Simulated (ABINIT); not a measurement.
Two runs on KI (Cmcm).

It takes space group Cmcm (No. 63, orthorhombic). The conventional cell has a = 5.025 Å, b = 8.510 Å, c = 8.677 Å, α = 90.00°, β = 90.00°, γ = 90.00°. Nearest to K lie 6 I at 3.59 to 3.62 Å. Nearest to I lie 6 K at 3.59 to 3.62 Å. Farther neighbours and most contacts between anions are not listed.

```
K I
1.0
     2.51266   -4.25523    0.00000
     2.51266    4.25523    0.00000
     0.00000    0.00000    8.67659
K I
2 2
Direct
  0.50000 0.50000 0.50000
  0.50000 0.50000 0.00000
  0.84023 0.15977 0.25000
  0.15977 0.84023 0.75000
```

The cell and positions are those that the Materials Project relaxed with its own functionals (PBE, PBE+U or r2SCAN), kept fixed. This is not the form that KI usually takes at ambient conditions. Spin-orbit coupling is left out unless a run names it.

The first (ABINIT, G0W0 on LDA, norm-conserving files, 3×3×1 mesh, 138 bands, screening to 106.1 eV, Godby-Needs plasmon pole) moved the gap on the mesh from 3.39 eV to 5.56 eV.

Question: What gap does the second give (ABINIT, evGW on LDA, norm-conserving files, 3×3×1 mesh, 138 bands, screening to 106.1 eV, Godby-Needs plasmon pole, carried to self-consistency)?

6.33 eV, that is +0.77 eV from the first. Updating W too weakens the screening and widens the gap further.

The 3×3×1 mesh is coarse for this cell, which bears on the long-range parts of exchange and screening.

In the updated screening the q = 0 part is built from Kohn-Sham bands under a rigid shift, the other q from the quasiparticle levels.

Wall times in the study that this comes from, which may hold more runs than are used here (ABINIT, LDA, KI, 4 atoms, cutoff 32 Ha), all on 8 MPI ranks of Arm Neoverse N1, shared host:

| run | k-mesh | bands | screening cutoff | frequencies | runs | wall time |
| --- | --- | --- | --- | --- | --- | --- |
| SCF | 6×6×4 | – | – | – | 1 | 78 s |
| states at fixed density | 3×3×1 | 150 | – | – | 1 | 1.7 min |
| screening | 3×3×1 | 138 | 3.9 Ha | plasmon pole | 1 | 30 s |
| G0W0 self-energy | 3×3×1 | 138 | 3.9 Ha | plasmon pole | 1 | 10 s |
| screening, one cycle | 3×3×1 | 138 | 3.9 Ha | plasmon pole | 6 | 16 to 18 s each |
| evGW self-energy, one cycle | 3×3×1 | 138 | 3.9 Ha | plasmon pole | 3 | 91 to 93 s each |

Each time is that of one step. Some steps read the files of earlier runs, which need not all be listed here.

[Paths, hosts, dates, memory and timing lines, banners, echoed tables and standing remarks are left out of the program output.]

[Logs are printed without paths, hosts, clocks, repeated set-up lines and the standing remarks that a program may print on its own settings, such as how far it seeks lower states.]

[Runs of the session that timed out or met a known fault of the program may be left out.]

[Hosts, paths, dates, database ids (printed as entryN), source tags and the programs' standing remarks are cut or masked in the printed files.]

[G0W0 gaps are taken among the corrected bands and points alone; a level outside them can change the order at an edge.]

[Where the unnamed code stands beside ABINIT at settings called matched, ABINIT's density can come from a denser mesh and the files from another edition; pairs whose starting gaps differed by over 0.03 eV were left out, so agreement reads better than it is.]
